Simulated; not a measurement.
**Optical spectrum of CaO (Lime), level by level**

How far do the settings move the optical read-outs of CaO (Lime)?

Method: DFT, PBE, plane-wave PAW, default files, scalar-relativistic, independent-particle optical response without local fields.

In doubt: masses and optical values from hybrid runs of this build are listed as unsure, which bears on optical spectra.

## 1. The structure

It takes space group Fm-3m (No. 225, cubic). Conventional cell: a = 4.813 Å, b = 4.813 Å, c = 4.813 Å, α = 90.00°, β = 90.00°, γ = 90.00°. Ca has 6 O at 2.41 Å nearest. O has 6 Ca at 2.41 Å nearest. Farther neighbours and most contacts between anions are not listed.

Coordinates:

```cif
data_structure
_symmetry_space_group_name_H-M 'P 1'
_symmetry_Int_Tables_number 1
_cell_length_a 3.4033
_cell_length_b 3.4033
_cell_length_c 3.4033
_cell_angle_alpha 60.000
_cell_angle_beta 60.000
_cell_angle_gamma 60.000
_cell_volume 27.87
loop_
_atom_site_label
_atom_site_type_symbol
_atom_site_fract_x
_atom_site_fract_y
_atom_site_fract_z
_atom_site_occupancy
Ca1 Ca 0.00000 0.00000 0.00000 1
O2 O 0.50000 0.50000 0.50000 1
```

## 2. Spectrum

The spectrum is a sum over vertical transitions between filled and empty bands at the fixed density, so many empty bands are needed.

File input.yaml:

```yaml
crystal:
  lattice:
    - [0.0, 2.4065, 2.4065]
    - [2.4065, 0.0, 2.4065]
    - [2.4065, 2.4065, 0.0]
  atoms:
    - { symbol: Ca, position: [0.0, 0.0, 0.0] }
    - { symbol: O, position: [0.5, 0.5, 0.5] }
kpoints:
  mp_grid: { grid: [8, 8, 8] }
scf:
  occupations: { method: fixed }
hamiltonian:
  xc: pbe
  pseudopotentials: { kind: paw }
output:
  optics:
    e_range: [0, 20]
    de: 0.05
    sigma: 0.15
    nscf_kmesh: { grid: [10, 10, 10] }
    bands: { spectra_wanted_up_to: 20 }
```

Launch:

```
dft run input.yaml --threads 4 --pin off --max-ram 8192MiB --backend cpu --events-out ev --progress --plain --runs-dir out
```

Numbers of over 12 decimals in the logs are rounded to 6 here.

Log:

```text
[...]
Crystal: 2 atoms, lattice volume = 27.873 Å³
Basis set: ecut = 420 eV, 537 PW (Γ)
Bands: 12, of which v1, the nominal top of the filled ones, is band 8 counted from 1 (7 counted from 0)
[...]
Space group: Fm-3m (ITA 225), of the structure as read, at distance tolerance 3.0e-5 Å
k-points: 29 of 512
[...]
preconditioner: auto → none  [insulator: Δε(μ)=3.655 eV  Ē_g=18.096 eV  n_scr=8 (ndim 8)  ℏωp=26.3 eV  f_vac=0.000  ε∞_Penn≈3.1]
[...]
SCF 1 converged in 10 iterations: F = -2387.721763 eV  dr2 = 1.65e-13
[...]
SCF converged after 10 iterations
Free energy (F): -2387.721763 eV
[...]
Fermi energy:    7.648918 eV
[...]
(head of the table of spectra)
# eps_inf(xx yy zz) = 3.919210 3.919210 3.919210
# eps_inf_bands = all
# eps_inf_summed_bands(xx yy zz) = 3.873021 3.873021 3.873021
# eps_inf_completed(xx yy zz) = 3.919210 3.919210 3.919210
# k_sum = mesh_cells
# eps2_relative_error = 0.0037
# eps_inf_relative_error = 0.0038
# f_sum_n_eff(xx yy zz) = 10.449350 10.449350 10.449350 of n_electrons = 16.000000
# f_sum_n_eff_momentum_only(xx yy zz) = 9.652366 9.652366 9.652366
# n_bands = 24
# n_bands_set_by = photon_energy
# valid_up_to_ev = 27.485161
# evaluated_top_ev = 72.200000
# all_electron_strengths = true
# band_completion = completed
# lanczos_steps = 7
# wanted_up_to_ev = 20.000000
# change_inside_cells = 0.0008 (estimated)
```

Wall time 2.2 s (4 threads of Arm Neoverse V2, shared host); peak memory 0.49 GiB.

Numbers from this step:

* electronic dielectric constant ε∞, mean over x, y and z (by symmetry where fewer were run): 3.919
* absorption onset, first axis (α over 10⁴ cm⁻¹, or the direct gap if that lies higher): 4.030 eV
* main peak of Im epsilon, first axis: 9.508 eV
* centre of weight of the strongest loss peak in the window: 12.07 eV
* least direct gap on the mesh: 4.030 eV
* bands summed: 24
* spectra valid up to: 27.49 eV
* program's estimate of the k-sum error in Im epsilon: 0.37 %
* electrons in the f-sum: 10.45

The Im ε, any direction has structure finer than the step of the table below, so its rows give means over 0.5 eV, whole bins alone (the curve runs from 0 to 20 eV). Peaks (eV: height): 8.40: 6.01, 9.50: 7.28, 14.95: 1.98.

Table of Im ε, any direction by photon energy; means over each step:

```csv
photon energy (eV),"Im ε, any direction"
3.5,1.2e-4
4.0,0.370
4.5,1.49
5.0,2.24
5.5,2.74
6.0,3.21
6.5,3.32
7.0,3.31
7.5,3.53
8.0,4.93
8.5,5.71
9.0,4.92
9.5,6.93
10.0,4.57
10.5,2.65
11.0,1.61
11.5,0.562
12.0,0.392
12.5,0.386
13.0,0.385
13.5,0.334
14.0,0.397
14.5,0.663
15.0,1.77
15.5,1.36
16.0,1.15
16.5,1.15
17.0,1.01
17.5,0.891
18.0,0.760
18.5,1.19
19.0,0.906
19.5,0.639
```

## 3. Base functional on a coarse mesh, 8×8×8

To tell the functional's effect from that of the sum over k, the base functional is repeated as a sum at the points of a coarse mesh.

input.yaml, the sections that differ from step 2:

```yaml
kpoints:
  mp_grid: { grid: [6, 6, 6] }
scf:
  occupations: { method: fixed }
  n_extra_bands: 12
output:
  optics:
    e_range: [0, 12]
    de: 0.05
    sigma: 0.2
    nscf_kmesh: { grid: [8, 8, 8] }
    kdotp_interpolation: "off"
    bands: scf
# crystal, hamiltonian: as in step 2
```

Log:

```text
[...]
Crystal: 2 atoms, lattice volume = 27.873 Å³
Basis set: ecut = 420 eV, 537 PW (Γ)
Bands: 20, of which v1, the nominal top of the filled ones, is band 8 counted from 1 (7 counted from 0)
[...]
k-points: 16 of 216
[...]
SCF 1 converged in 10 iterations: F = -2387.721442 eV  dr2 = 9.42e-15
[...]
SCF converged after 10 iterations
Free energy (F): -2387.721442 eV
[...]
Fermi energy:    7.649196 eV
[...]
(head of the table of spectra)
# eps_inf(xx yy zz) = 3.838483 3.838483 3.838483
# eps_inf_bands = summed_by_request
# eps_inf_summed_bands(xx yy zz) = 3.838483 3.838483 3.838483
# k_sum = mesh_points (output.optics.kdotp_interpolation: off)
# eps_inf_relative_error = 0.0091
# f_sum_n_eff(xx yy zz) = 9.699760 9.699760 9.699760 of n_electrons = 16.000000
# f_sum_n_eff_momentum_only(xx yy zz) = 9.108807 9.108807 9.108807
# n_bands = 20
# valid_up_to_ev = 24.447271
# evaluated_top_ev = 66.100000
# all_electron_strengths = true
```

The job ended after 0.82 s (4 threads; peak memory 0.25 GiB; 2.1 s of CPU time).

Numbers from this step:

- electronic dielectric constant ε∞, mean over x, y and z (by symmetry where fewer were run): 3.838
- least direct gap on the mesh: 4.029 eV
- bands summed: 20
- spectra valid up to: 24.45 eV
- electrons in the f-sum: 9.700

The sum runs over mesh points 0.28 Å⁻¹ apart with no interpolation, so peaks are partly noise of the mesh and static values carry its error.

The runs together. The Im ε by photon energy; read off at these points:

```csv
photon energy (eV),base run,"base functional on a coarse mesh, 8×8×8"
3.50,0,4.0e-4
4.00,0.243,0.507
4.50,1.50,1.25
5.00,2.27,1.94
5.50,2.74,3.31
6.00,3.21,2.83
6.50,3.30,3.03
7.00,3.31,3.63
7.50,3.48,2.99
7.90,4.50,6.24
8.00,4.97,5.63
8.40,6.01,5.09
8.50,5.92,5.63
9.00,4.49,4.47
9.50,7.28,7.52
10.00,4.44,4.80
10.50,2.53,2.18
11.00,1.59,1.62
11.50,0.495,0.442
12.00,0.391,0.610
12.50,0.389,-
13.00,0.389,-
13.50,0.331,-
14.00,0.406,-
14.50,0.534,-
15.00,1.92,-
15.50,1.35,-
16.00,1.14,-
16.50,1.18,-
17.00,1.000,-
17.50,0.903,-
18.00,0.717,-
18.50,1.29,-
18.60,1.34,-
19.00,0.865,-
19.50,0.640,-
20.00,0.545,-
```

ε∞ goes from 3.92 to 3.84 and the least direct gap stays at 4.03 eV, in 38 % of the base run's time. The lines are 0.2 eV wide here and 0.15 eV there, which moves peaks by itself. This run lacks the estimate for the higher bands; the summed bands alone gave 3.87 in the other.

## 4. Hybrid HSE06

A hybrid functional mixes in exact exchange, which opens the gap towards quasiparticle values at a higher cost.

This step: DFT, HSE06, plane-wave PAW, default files, scalar-relativistic, independent-particle optical response without local fields.

input.yaml: that of step 3 with these lines changed.

```diff
@@ -14,3 +14,3 @@
 hamiltonian:
-  xc: pbe
+  xc: hse06
   pseudopotentials: { kind: paw }
@@ -22,3 +22,2 @@
     nscf_kmesh: { grid: [8, 8, 8] }
-    kdotp_interpolation: "off"
     bands: scf
```

Log:

```text
[...]
Crystal: 2 atoms, lattice volume = 27.873 Å³
Basis set: ecut = 420 eV, 537 PW (Γ)
Bands: 20, of which v1, the nominal top of the filled ones, is band 8 counted from 1 (7 counted from 0)
[...]
k-points: 16 of 216
[...]
SCF 3 converged in 6 iterations: F = -2388.306147 eV  dr2 = 1.62e-12
[...]
SCF 4 converged in 2 iterations: F = -2388.306147 eV  dr2 = 2.68e-12
[...]
Free energy (F): -2388.306147 eV
[...]
Fermi energy:    6.584907 eV
[...]
(head of the table of spectra)
# eps_inf(xx yy zz) = 3.109157 3.109157 3.109157
# eps_inf_bands = summed_by_request
# eps_inf_summed_bands(xx yy zz) = 3.109157 3.109157 3.109157
# k_sum = mesh_points (a hybrid's exchange is known at the k-points alone)
# f_sum_n_eff(xx yy zz) = 10.847952 10.847952 10.847952 of n_electrons = 16.000000
# f_sum_n_eff_momentum_only(xx yy zz) = 8.106834 8.106834 8.106834
# n_bands = 20
# valid_up_to_ev = 19.251274
# evaluated_top_ev = 70.850000
# all_electron_strengths = true
```

The job ended after 3 min (4 threads; peak memory 0.71 GiB).

This step gave:

- electronic dielectric constant ε∞, mean over x, y and z (by symmetry where fewer were run): 3.109
- least direct gap on the mesh: 5.736 eV
- spectra valid up to: 19.25 eV
- electrons in the f-sum: 10.85

The sum runs over mesh points 0.28 Å⁻¹ apart with no interpolation, so peaks are partly noise of the mesh and static values carry its error.

The Im ε has structure finer than the step of the table below, so its rows give means over 0.25 eV, whole bins alone (the curve runs from 0 to 12 eV). Peaks (eV: height): yardstick 6.800: 5.52, 7.900: 6.24, 8.650: 6.08, 9.500: 7.52; hybrid HSE06 7.100: 3.60, 8.550: 4.60, 9.800: 5.06, 10.500: 4.56, 11.750: 5.84.

The runs together. Table of Im ε by photon energy; means over each step:

```csv
photon energy (eV),yardstick,hybrid HSE06
3.25,0,0
3.50,0.00165,0
3.75,0.0900,0
4.00,0.491,0
4.25,0.844,0
4.50,1.34,0
4.75,2.02,0
5.00,2.01,0
5.25,2.69,0.00287
5.50,3.18,0.0989
5.75,2.86,0.389
6.00,2.81,0.702
6.25,2.82,1.14
6.50,3.21,1.37
6.75,4.99,1.56
7.00,3.63,3.14
7.25,1.50,2.50
7.50,3.00,1.30
7.75,5.41,2.42
8.00,5.55,2.65
8.25,4.63,2.76
8.50,5.59,4.20
8.75,5.61,3.27
9.00,4.63,1.62
9.25,5.87,1.96
9.50,7.31,3.32
9.75,6.08,4.82
10.00,4.76,4.16
10.25,3.34,3.81
10.50,2.29,4.49
10.75,2.31,4.51
11.00,1.62,3.83
11.25,0.944,3.20
11.50,0.480,4.67
11.75,0.436,5.73
```

Against “base functional on a coarse mesh, 8×8×8”: ε∞ goes from 3.84 to 3.11 and the least direct gap goes from 4.03 to 5.74 eV, at 217 times that run's time.

## 5. Functional LDA

Another local or semilocal functional on the same cell shows how much of the result is the choice of functional.

This step: DFT, LDA, plane-wave PAW, default files, scalar-relativistic, independent-particle optical response without local fields.

File input.yaml:

```yaml
crystal:
  lattice:
    - [0.0, 2.4065, 2.4065]
    - [2.4065, 0.0, 2.4065]
    - [2.4065, 2.4065, 0.0]
  atoms:
    - { symbol: Ca, position: [0.0, 0.0, 0.0] }
    - { symbol: O, position: [0.5, 0.5, 0.5] }
kpoints:
  mp_grid: { grid: [8, 8, 8] }
scf:
  occupations: { method: fixed }
hamiltonian:
  xc: lda
  pseudopotentials: { kind: paw }
output:
  optics:
    e_range: [0, 20]
    de: 0.05
    sigma: 0.15
    nscf_kmesh: { grid: [10, 10, 10] }
    bands: { spectra_wanted_up_to: 20 }
```

Log:

```text
[...]
Crystal: 2 atoms, lattice volume = 27.873 Å³
Basis set: ecut = 420 eV, 537 PW (Γ)
Bands: 12, of which v1, the nominal top of the filled ones, is band 8 counted from 1 (7 counted from 0)
[...]
k-points: 29 of 512
[...]
SCF 1 converged in 8 iterations: F = -2331.596076 eV  dr2 = 8.02e-13
[...]
SCF converged after 8 iterations
Free energy (F): -2331.596076 eV
[...]
Fermi energy:    7.239670 eV
[...]
(head of the table of spectra)
# eps_inf(xx yy zz) = 4.044511 4.044511 4.044511
# eps_inf_bands = all
# eps_inf_summed_bands(xx yy zz) = 3.998115 3.998115 3.998115
# eps_inf_completed(xx yy zz) = 4.044511 4.044511 4.044511
# k_sum = mesh_cells
# eps2_relative_error = 0.0037
# eps_inf_relative_error = 0.0039
# f_sum_n_eff(xx yy zz) = 10.435897 10.435897 10.435897 of n_electrons = 16.000000
# f_sum_n_eff_momentum_only(xx yy zz) = 9.709589 9.709589 9.709589
# n_bands = 24
# n_bands_set_by = photon_energy
# valid_up_to_ev = 27.208813
# evaluated_top_ev = 71.450000
# all_electron_strengths = true
# band_completion = completed
# lanczos_steps = 7
# wanted_up_to_ev = 20.000000
# change_inside_cells = 0.0009 (estimated)
```

It took 2.2 s on 4 threads; peak memory 0.49 GiB.

Read-outs, printed or worked out from the files:

| Item | Value |
| --- | --- |
| electronic dielectric constant ε∞, mean over x, y and z (by symmetry where fewer were run) | 4.045 |
| absorption onset, first axis (α over 10⁴ cm⁻¹, or the direct gap if that lies higher) | 3.865 eV |
| main peak of Im epsilon, first axis | 9.499 eV |
| centre of weight of the strongest loss peak in the window | 12.04 eV |
| least direct gap on the mesh | 3.865 eV |
| bands summed | 24 |
| spectra valid up to | 27.21 eV |
| electrons in the f-sum | 10.44 |

The Im ε has structure finer than the step of the table below, so its rows give means over 1 eV, whole bins alone (the curve runs from 0 to 20 eV). Peaks (eV: height): base run 8.4: 6.01, 9.5: 7.28, 14.9: 1.98; functional LDA 8.3: 5.96, 9.5: 7.20, 14.7: 2.07.

The runs together. Table of Im ε by photon energy; means over each step:

```csv
photon energy (eV),base run,functional LDA
3,0,0
4,0.514,0.811
5,2.20,2.47
6,3.16,3.33
7,3.33,3.44
8,4.86,5.05
9,5.56,5.45
10,4.71,4.65
11,1.61,1.66
12,0.400,0.411
13,0.378,0.383
14,0.397,0.567
15,1.46,1.61
16,1.18,1.10
17,1.02,0.964
18,0.864,1.01
19,0.945,0.788
```

ε∞ goes from 3.92 to 4.04, the least direct gap goes from 4.03 to 3.86 eV, the onset goes from 4.03 to 3.86 eV and the main peak hardly moves (9.508 to 9.499 eV), at about the same cost.

## 6. Functional r2SCAN

r2SCAN is a meta-GGA; through the kinetic-energy density it tends to open gaps somewhat over a GGA.

This step: DFT, r2SCAN, plane-wave PAW, default files, scalar-relativistic, independent-particle optical response without local fields.

input.yaml: that of step 5 with these lines changed.

```diff
@@ -13,3 +13,3 @@
 hamiltonian:
-  xc: lda
+  xc: r2scan
   pseudopotentials: { kind: paw }
```

Log:

```text
[...]
Crystal: 2 atoms, lattice volume = 27.873 Å³
Basis set: ecut = 500 eV, 725 PW (Γ), exchange–correlation on 100×100×100 points (64 copies of the dense FFT grid, shifted against one another)
Bands: 12, of which v1, the nominal top of the filled ones, is band 8 counted from 1 (7 counted from 0)
[...]
k-points: 29 of 512
[...]
SCF 1 converged in 8 iterations: F = -2394.093002 eV  dr2 = 3.19e-12
[...]
SCF converged after 8 iterations
Free energy (F): -2394.093002 eV
[...]
Fermi energy:    7.306467 eV
[...]
(head of the table of spectra)
# eps_inf(xx yy zz) = 3.557814 3.557814 3.557814
# eps_inf_bands = all
# eps_inf_summed_bands(xx yy zz) = 3.512358 3.512358 3.512358
# eps_inf_completed(xx yy zz) = 3.557814 3.557814 3.557814
# k_sum = mesh_cells
# eps2_relative_error = 0.0030
# eps_inf_relative_error = 0.0039
# f_sum_n_eff(xx yy zz) = 10.918918 10.918918 10.918918 of n_electrons = 16.000000
# f_sum_n_eff_momentum_only(xx yy zz) = 9.236741 9.236741 9.236741
# n_bands = 24
# n_bands_set_by = photon_energy
# valid_up_to_ev = 29.091795
# evaluated_top_ev = 75.100000
# all_electron_strengths = true
# band_completion = completed
# lanczos_steps = 7
# wanted_up_to_ev = 20.000000
# change_inside_cells = 0.0008 (estimated)
```

The job ended after 4.5 s (4 threads; peak memory 0.57 GiB).

Read-outs, printed or worked out from the files:

```
electronic dielectric constant ε∞, mean over x, y and z (by symmetry where fewer were run) : 3.558
absorption onset, first axis (α over 10⁴ cm⁻¹, or the direct gap if that lies higher)      : 4.579 eV
main peak of Im epsilon, first axis                                                        : 10.24 eV
centre of weight of the strongest loss peak in the window                                  : 12.77 eV
least direct gap on the mesh                                                               : 4.579 eV
spectra valid up to                                                                        : 29.09 eV
program's estimate of the k-sum error in Im epsilon                                        : 0.3 %
electrons in the f-sum                                                                     : 10.92
```

The Im ε has structure finer than the step of the table below, so its rows give means over 1 eV, whole bins alone (the curve runs from 0 to 20 eV). Peaks (eV: height): base run 8.4: 6.01, 9.5: 7.28, 14.9: 1.98; functional r2SCAN 9.1: 5.48, 10.2: 6.97, 16.1: 1.82.

The runs together. Table of Im ε by photon energy; means over each step:

```csv
photon energy (eV),base run,functional r2SCAN
3,0,0
4,0.514,0.00640
5,2.20,1.12
6,3.16,2.30
7,3.33,2.94
8,4.86,3.13
9,5.56,4.89
10,4.71,5.60
11,1.61,3.33
12,0.400,0.988
13,0.378,0.365
14,0.397,0.342
15,1.46,0.310
16,1.18,1.30
17,1.02,1.26
18,0.864,1.02
19,0.945,0.786
```

ε∞ goes from 3.92 to 3.56, the least direct gap goes from 4.03 to 4.58 eV, the onset goes from 4.03 to 4.58 eV and the main peak goes from 9.51 to 10.2 eV, at 2.1 times the base run's time.

## 7. Static response with local fields, r2SCAN

Perturbation theory gives the static response with local fields and the functional's kernel, and it needs no empty bands.

This step: DFT, r2SCAN, plane-wave PAW, default files, scalar-relativistic, static field response by perturbation theory with local fields.

input.yaml, the sections that differ from step 6:

```yaml
dielectric: {}
# crystal, kpoints, scf, hamiltonian: as in step 6
# output: removed
```

Log:

```text
[...]
Crystal: 2 atoms, lattice volume = 27.873 Å³
Basis set: ecut = 500 eV, 725 PW (Γ), exchange–correlation on 100×100×100 points (64 copies of the dense FFT grid, shifted against one another)
Bands: 12, of which v1, the nominal top of the filled ones, is band 8 counted from 1 (7 counted from 0)
[...]
k-points: 59 of 512 (irreducible under 8 space group operations, time reversal used)
[...]
SCF 1 converged in 8 iterations: F = -2394.093002 eV  dr2 = 2.63e-12
[...]
DFPT response loops at Γ: preconditioner auto → none (the input reference at scf.mixing.eps_inf says where Resta's filter doesn't serve); β = 0.50; Broyden in place of MSR1
SCF converged after 8 iterations
Free energy (F): -2394.093002 eV
[...]
Fermi energy:    7.306467 eV
[...]
ε∞ (high-frequency dielectric tensor):
[...]
```

Wall time 3.3 s (4 threads); peak memory 0.51 GiB; 12 s of CPU time.

Read-outs, printed or worked out from the files:

- electronic dielectric constant ε∞, mean over x, y and z (by symmetry where fewer were run): 3.517

ε∞ with local fields:

```
3.52 0.00 0.00
0.00 3.52 0.00
0.00 0.00 3.52
```

Diagonal elements. Born, by row:

```csv
atom,Z*xx (e),Z*yy (e),Z*zz (e)
Ca1,2.324,2.324,2.324
O2,-2.324,-2.324,-2.324
```

The ε∞ with local fields is isotropic, 3.52.

## 8. The ladder

Missteps, static runs and runs along another axis are left out of this table.

Times are for 4 threads of Arm Neoverse V2, shared host. The runs compared:

```csv
no.,run,"electronic dielectric constant ε∞, mean over x, y and z (by symmetry where fewer were run)",least direct gap on the mesh (eV),time,memory (GiB)
1,spectrum,3.919,4.030,2.2 s,0.49
2,"base functional on a coarse mesh, 8×8×8 (k not converged)",3.838,4.029,0.82 s,0.25
3,hybrid HSE06 (k not converged),3.109,5.736,3 min,0.71
4,functional LDA,4.045,3.865,2.2 s,0.49
5,functional r2SCAN,3.558,4.579,4.5 s,0.57
```

## 9. Outcome

| Quantity | Value |
| --- | --- |
| electronic dielectric constant ε∞, mean over x, y and z (by symmetry where fewer were run) (independent particles) | 3.92 |
| absorption onset, first axis (α over 10⁴ cm⁻¹, or the direct gap if that lies higher) | 4.03 eV |
| main peak of Im epsilon, first axis | 9.51 eV |
| centre of weight of the strongest loss peak in the window, first axis | 12.1 eV |
| electronic dielectric constant ε∞, mean over x, y and z (by symmetry where fewer were run) (static response with local fields, r2SCAN) | 3.52 |

What this shows: ε∞ moves most in “hybrid HSE06, against base functional on a coarse mesh, 8×8×8” (-19 %), “functional r2SCAN” (-9 %) and “functional LDA” (+3 %). Lines 0.15 eV wide carry a tail of absorption under the direct gap, past the threshold already at 3.94 eV. Across the runs of step 8 the electronic dielectric constant ε∞, mean over x, y and z (by symmetry where fewer were run) runs from 3.11 (hybrid HSE06 (k not converged)) to 4.04 (functional LDA), while the wall time spans a factor of 217. In the base spectrum excitons and phonon-assisted transitions are missing, and so are local fields; PBE gaps are as a rule too small, which pulls the onset down and ε∞ up. In the base run ε includes the program's bounded estimate of what the bands above those summed add.

[Logs are printed without paths, hosts, clocks, repeated set-up lines and the standing remarks that a program may print on its own settings, such as how far it seeks lower states.]

[Hosts, paths, dates, database ids (printed as entryN), source tags and the programs' standing remarks are cut or masked in the printed files.]
